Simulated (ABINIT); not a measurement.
An input for ABINIT 10.8.3 (Mg2Ge (Fm-3m)):

```
acell 3*1.0 Angstrom
rprim 
  -0.000000000000 3.189000000000 3.189000000000
  3.189000000000 -0.000000000000 3.189000000000
  3.189000000000 3.189000000000 -0.000000000000
ntypat 2
znucl 12 32
natom 3
typat 1 1 2
xred 
  0.250000000000 0.250000000000 0.250000000000
  0.750000000000 0.750000000000 0.750000000000
  0.000000000000 0.000000000000 0.000000000000
pp_dirpath "pseudos"
pseudos "Mg.upf, Ge.upf"
ecut 56
ngkpt 6 6 6
nshiftk 1
shiftk 0.11 0.21 0.31
kptopt 3
chksymbreak 0
istwfk *1
occopt 1
irdwfk 1
optdriver 99
bs_calctype 1
mbpt_sciss 0.269 eV
bs_loband 19
nband 26
bs_exchange_term 1
bs_coulomb_term 21
bs_coupling 0
bs_algorithm 2
bs_freq_mesh 0 8 0.05 eV
zcut 0.15 eV
ecuteps 3
ecutwfn 28
inclvkb 2
mdf_epsinf 18.72
irdden 1
bs_haydock_niter 300
bs_haydock_tol -0.02 0
indata_prefix "in"
outdata_prefix "out"
tmpdata_prefix "tmp"
```

The database entry behind the starting cell differs from later determinations by our own check (0.1 to 0.3 % short, probably kX units), so it need not match the best structure at ambient conditions.

```sh
OMP_NUM_THREADS=1 mpirun -n 4 abinit run.abi > log
```

How long will it take on 4 MPI ranks of AMD EPYC 9R45, shared host, and how much memory?

It took 3.1 min; on shared hardware allow 94 s to 6.3 min. Peak host memory was 7.6 GiB.

The kernel grows as the square of the matrix size, and full diagonalisation as its cube.

[Paths, hosts, dates, memory and timing lines, banners, echoed tables and standing remarks are left out of the program output.]

[Logs are printed without paths, hosts, clocks, repeated set-up lines and the standing remarks that a program may print on its own settings, such as how far it seeks lower states.]

[Runs of the session that timed out or met a known fault of the program may be left out.]

[Hosts, paths, dates, database ids (printed as entryN), source tags and the programs' standing remarks are cut or masked in the printed files.]

[G0W0 gaps are taken among the corrected bands and points alone; a level outside them can change the order at an edge.]

[Where the unnamed code stands beside ABINIT at settings called matched, ABINIT's density can come from a denser mesh and the files from another edition; pairs whose starting gaps differed by over 0.03 eV were left out, so agreement reads better than it is.]
